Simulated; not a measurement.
**PbO (model structure): what the settings do to the optical spectrum**

Settings are changed, step by step, from a base run on PbO (model structure). The structure is a model built here, which may or may not match a known phase.

Method: DFT, PBE, plane-wave PAW, default files, scalar-relativistic, independent-particle optical response without local fields.

Report form: the programs' logs are mostly left out.

### 1. The starting structure

The cell holds 4 atoms: 2 Pb and 2 O. Cell: a = 3.990 Å, b = 3.990 Å, c = 28.598 Å, α = 90.0°, β = 90.0°, γ = 90.0°. All Sn replaced by Pb in a single layer of SnO. Vacuum lies along c. The height across the vacuum is the one that the program set for its solve, not the one typed.

### 2. Relaxation

Spectra hang on bond lengths, so the cell is first brought to its minimum.

This step: DFT, PBE, plane-wave PAW, default files, scalar-relativistic, relaxation.

The input, input.yaml:

```yaml
crystal:
  lattice:
    - [3.99017188, 0.0, 0.0]
    - [-0.00128858, 3.99017168, 0.0]
    - [0.0, 0.0, 18.32770384]
  atoms:
    - { symbol: Pb, position: [0.0, 0.0, 0.43454613] }
    - { symbol: Pb, position: [0.5, 0.5, 0.56545387] }
    - { symbol: O, position: [0.498491, 0.001509, 0.5] }
    - { symbol: O, position: [0.998491, 0.501509, 0.5] }
  periodic: [true, true, false]
kpoints:
  mp_grid: { grid: [7, 7, 1] }
scf:
  occupations: { method: fermi_dirac, width: 0.05 }
hamiltonian:
  xc: pbe
  pseudopotentials: { kind: paw }
output:
  forces: true
  stress: true
relax:
  f_tol: 0.02
  max_steps: 50
  cell: {}
```

On the command line:

```console
$ dft run input.yaml --threads 4 --pin off --max-ram 8192MiB --backend cpu --events-out ev --progress --plain --runs-dir out
```

Wall time 13 s (4 threads of Intel Xeon 6975P-C (Granite Rapids), shared host); peak memory 0.92 GiB.

With the open boundary the program solves in a cell lengthened to 28.6 Å along the normal; volumes below are of that cell.

The steps of the relaxation:

| step | energy less that of the first step (eV) | largest force component (eV/Å) | volume (Å³) |
| --- | --- | --- | --- |
| 1 | 0.0000 | 0.2839 | 455.33 |
| 2 | -0.0067 | 0.2764 | 461.92 |
| 3 | -0.0127 | 0.0323 | 466.06 |
| 4 | -0.0125 | 0.0075 | 467.79 |
| 5* | -0.0174 | 0.0075 | 467.79 |
| 6 | -0.0171 | 0.0002 | 468.86 |
| 7* | -0.0175 | 0.0002 | 468.86 |

Relaxation steps marked * repeat the geometry before them on a plane-wave basis chosen anew for their cell, so energy and pressure can jump there.

Forces are held to the 4 operations that the run works with; a distortion that breaks them can't arise in this run.

| cell as run | before | after | change |
| --- | --- | --- | --- |
| a (Å) | 3.990 | 4.049 | +1.5 % |
| b (Å) | 3.990 | 4.049 | +1.5 % |
| γ (°) | 90.02 | 90.00 | -0.0 % |

The relaxation ends with a largest force component of 1.9e-4 eV/Å.

### 3. Spectrum

With the density converged, the vertical transitions are summed over the zone.

This step: DFT, PBE, plane-wave PAW, default files, scalar-relativistic, independent-particle optical response without local fields.

The input, input.yaml:

```yaml
crystal:
  lattice:
    - [4.049035144, 0.0006599935, 0.0]
    - [-0.0006475958, 4.049035146, 0.0]
    - [0.0, 0.0, 17.39]
  atoms:
    - { symbol: Pb, position: [-0.0007487753, 0.0007487753, 0.4312860252] }
    - { symbol: Pb, position: [0.4992512247, 0.5007487753, 0.5687139748] }
    - { symbol: O, position: [0.4992397753, 0.0007602247, 0.5] }
    - { symbol: O, position: [0.9992397753, 0.5007602247, 0.5] }
kpoints:
  mp_grid: { grid: [7, 7, 1] }
scf:
  occupations: { method: fixed }
hamiltonian:
  xc: pbe
  pseudopotentials: { kind: paw }
output:
  optics:
    e_range: [0, 15]
    de: 0.05
    sigma: 0.1
    nscf_kmesh: { grid: [12, 12, 1] }
    bands: { spectra_wanted_up_to: 15 }
```

Run time: 14 s. Hardware: 4 threads; peak memory 1.5 GiB; 52 s of CPU time.

Numbers from this step:

```
static polarisability along x                         : 2.129 Å
onset (0.5 % absorbance, or the direct gap if higher) : 3.428 eV
strongest absorbance peak                             : 4.456 eV
peak absorbance                                       : 14.96 %
least direct gap on the mesh                          : 2.501 eV
bands summed                                          : 81
spectra valid up to                                   : 20.92 eV
program's estimate of the k-sum error in Im epsilon   : 0.12 %
electrons in the f-sum                                : 21.58
```

The absorbance of the free sheet, E ∥ x or y has structure finer than the step of the table below, so its rows give means over 0.5 eV, whole bins alone (the curve runs from 0 to 15 eV). Peaks (eV: height): 4.15: 14.1, 4.45: 14.9, 5.05: 8.78, 5.60: 10.7, 6.30: 12.4, 7.10: 10.5, 8.35: 7.42.

The absorbance of the free sheet, E ∥ x or y by photon energy; means over each step:

photon energy (eV), absorbance of the free sheet, E ∥ x or y (%) and a bar:
```
      2.5        0.0 
      3.0        0.0 
      3.5        3.3 #########
      4.0       11.1 ##############################
      4.5       10.7 #############################
      5.0        7.3 ####################
      5.5        8.7 ########################
      6.0        9.6 ##########################
      6.5       10.8 #############################
      7.0        9.8 ###########################
      7.5        7.9 #####################
      8.0        4.8 #############
      8.5        5.5 ###############
      9.0        3.5 #########
      9.5        5.8 ################
     10.0        5.1 ##############
     10.5        5.2 ##############
     11.0        4.8 #############
     11.5        3.5 #########
     12.0        3.8 ##########
     12.5        3.4 #########
     13.0        3.7 ##########
     13.5        3.5 #########
     14.0        4.3 ############
     14.5        4.1 ###########
```

### 4. Line width, 0.3 eV

The broadening is typed; it stands in for lifetimes and for the finite mesh, and it sets peak heights.

input.yaml, as its differences from that of step 3:

```diff
@@ -21,3 +21,3 @@
     de: 0.05
-    sigma: 0.1
+    sigma: 0.3
     nscf_kmesh: { grid: [12, 12, 1] }
```

Run time: 13 s. Hardware: 4 threads; peak memory 1.4 GiB; 51 s of CPU time.

Numbers from this step:

- static polarisability along x: 2.132 Å
- onset (0.5 % absorbance, or the direct gap if higher): 3.214 eV
- strongest absorbance peak: 4.259 eV
- peak absorbance: 12.25 %
- bands summed: 85
- spectra valid up to: 21.54 eV
- program's estimate of the k-sum error in Im epsilon: 0.77 %
- electrons in the f-sum: 22.35

The absorbance of the free sheet has structure finer than the step of the table below, so its rows give means over 0.5 eV, whole bins alone (the curve runs from 0 to 15 eV). Peaks (eV: height): base run 4.15: 14.1, 4.45: 14.9, 5.05: 8.78, 5.60: 10.7, 6.30: 12.4, 7.10: 10.5, 8.35: 7.42; line width, 0.3 eV 4.25: 12.2, 6.35: 11.1, 9.65: 6.05.

The runs together. Table of absorbance of the free sheet by photon energy; means over each step:

| photon energy (eV) | base run (%) | line width, 0.3 eV (%) |
| --- | --- | --- |
| 2.5 | 9.9e-5 | 9.1e-4 |
| 3.0 | 0.0138 | 0.142 |
| 3.5 | 3.26 | 3.58 |
| 4.0 | 11.1 | 10.4 |
| 4.5 | 10.7 | 10.7 |
| 5.0 | 7.26 | 7.60 |
| 5.5 | 8.70 | 8.61 |
| 6.0 | 9.63 | 9.95 |
| 6.5 | 10.8 | 10.6 |
| 7.0 | 9.85 | 9.71 |
| 7.5 | 7.91 | 7.83 |
| 8.0 | 4.79 | 5.37 |
| 8.5 | 5.54 | 5.21 |
| 9.0 | 3.46 | 3.80 |
| 9.5 | 5.82 | 5.42 |
| 10.0 | 5.08 | 5.29 |
| 10.5 | 5.21 | 5.15 |
| 11.0 | 4.82 | 4.81 |
| 11.5 | 3.50 | 3.69 |
| 12.0 | 3.76 | 3.63 |
| 12.5 | 3.40 | 3.48 |
| 13.0 | 3.66 | 3.59 |
| 13.5 | 3.50 | 3.63 |
| 14.0 | 4.26 | 4.16 |
| 14.5 | 4.08 | 4.16 |

The static polarisability stays at 2.13 Å, the least direct gap stays at 2.50 eV, the onset goes from 3.43 to 3.21 eV and the strongest peak goes from 4.46 to 4.26 eV, at about the same cost.

### 5. Functional r2SCAN

r2SCAN is a meta-GGA; through the kinetic-energy density it tends to open gaps somewhat over a GGA.

This step: DFT, r2SCAN, plane-wave PAW, default files, scalar-relativistic, independent-particle optical response without local fields.

input.yaml, as its differences from that of step 4:

```diff
@@ -15,3 +15,3 @@
 hamiltonian:
-  xc: pbe
+  xc: r2scan
   pseudopotentials: { kind: paw }
@@ -21,3 +21,3 @@
     de: 0.05
-    sigma: 0.3
+    sigma: 0.1
     nscf_kmesh: { grid: [12, 12, 1] }
```

Elapsed: 30 s, on 4 threads; peak memory 2.1 GiB; 1.9 min of CPU time.

This step gave:

```
static polarisability along x                         : 1.859 Å
onset (0.5 % absorbance, or the direct gap if higher) : 3.914 eV
strongest absorbance peak                             : 4.920 eV
peak absorbance                                       : 15.86 %
least direct gap on the mesh                          : 2.965 eV
bands summed                                          : 79
spectra valid up to                                   : 21.43 eV
program's estimate of the k-sum error in Im epsilon   : 0.14 %
electrons in the f-sum                                : 21.93
```

The absorbance of the free sheet has structure finer than the step of the table below, so its rows give means over 0.5 eV, whole bins alone (the curve runs from 0 to 15 eV). Peaks (eV: height): base run 4.15: 14.1, 4.45: 14.9, 5.05: 8.78, 5.60: 10.7, 6.30: 12.4, 7.10: 10.5, 8.35: 7.42; functional r2SCAN 4.55: 14.7, 4.90: 15.7, 6.05: 11.4, 6.85: 13.1, 7.65: 11.0, 9.00: 6.54, 10.05: 8.30.

The runs together. Absorbance of the free sheet against photon energy; means over each step:

| photon energy (eV) | base run (%) | functional r2SCAN (%) |
| --- | --- | --- |
| 2.5 | 9.9e-5 | 0 |
| 3.0 | 0.0138 | 7.7e-5 |
| 3.5 | 3.26 | 0.0106 |
| 4.0 | 11.1 | 3.39 |
| 4.5 | 10.7 | 12.2 |
| 5.0 | 7.26 | 10.7 |
| 5.5 | 8.70 | 6.65 |
| 6.0 | 9.63 | 8.99 |
| 6.5 | 10.8 | 8.78 |
| 7.0 | 9.85 | 11.6 |
| 7.5 | 7.91 | 10.1 |
| 8.0 | 4.79 | 9.13 |
| 8.5 | 5.54 | 4.78 |
| 9.0 | 3.46 | 5.29 |
| 9.5 | 5.82 | 3.40 |
| 10.0 | 5.08 | 6.52 |
| 10.5 | 5.21 | 5.26 |
| 11.0 | 4.82 | 4.72 |
| 11.5 | 3.50 | 4.75 |
| 12.0 | 3.76 | 3.74 |
| 12.5 | 3.40 | 3.68 |
| 13.0 | 3.66 | 3.54 |
| 13.5 | 3.50 | 3.15 |
| 14.0 | 4.26 | 3.53 |
| 14.5 | 4.08 | 3.72 |

The static polarisability goes from 2.13 to 1.86 Å, the least direct gap goes from 2.50 to 2.97 eV, the onset goes from 3.43 to 3.91 eV and the strongest peak goes from 4.46 to 4.92 eV, at 2.2 times the base run's time.

### 6. The ladder

Times are for 4 threads of Intel Xeon 6975P-C (Granite Rapids), shared host. The runs compared:

| no. | run | static polarisability along x (Å) | onset (0.5 % absorbance, or the direct gap if higher) (eV) | least direct gap on the mesh (eV) | strongest absorbance peak (eV) | time | memory (GiB) |
| --- | --- | --- | --- | --- | --- | --- | --- |
| 1 | spectrum | 2.129 | 3.428 | 2.501 | 4.456 | 14 s | 1.5 |
| 2 | line width, 0.3 eV | 2.132 | 3.214 | 2.501 | 4.259 | 13 s | 1.4 |
| 3 | functional r2SCAN | 1.859 | 3.914 | 2.965 | 4.920 | 30 s | 2.1 |

### 7. Outcome

- static polarisability along x: 2.13 Å
- onset (0.5 % absorbance, or the direct gap if higher): 3.43 eV
- strongest absorbance peak: 4.46 eV
- peak absorbance: 15.0 %

What this shows: The static polarisability moves most in “functional r2SCAN” (-13 %). It changes by under 1 % in “line width, 0.3 eV”. The absorbance passes 0.5 % only at 3.43 eV, 0.93 eV above the least direct gap: the lowest transitions are weak or forbidden for this polarisation, or few states take part. Across the runs of step 6 the static polarisability along x runs from 1.86 Å (functional r2SCAN) to 2.13 Å (line width, 0.3 eV), while the wall time spans a factor of 2.2. Excitons and phonon-assisted transitions are missing, and so are local fields; PBE gaps are as a rule too small, which pulls the onset down and the polarisability up, while the missing spin-orbit coupling works the other way with such heavy atoms. In the base run ε includes the program's bounded estimate of what the bands above those summed add. Spin-orbit coupling is left out although heavy atoms are present. In the base run the cell is 17.4 Å high, and the in-plane polarisability is (ε − 1) times that height over 4π; a run in another cell uses its own height.

[Logs are printed without paths, hosts, clocks, repeated set-up lines and the standing remarks that a program may print on its own settings, such as how far it seeks lower states.]

[Hosts, paths, dates, database ids (printed as entryN), source tags and the programs' standing remarks are cut or masked in the printed files.]
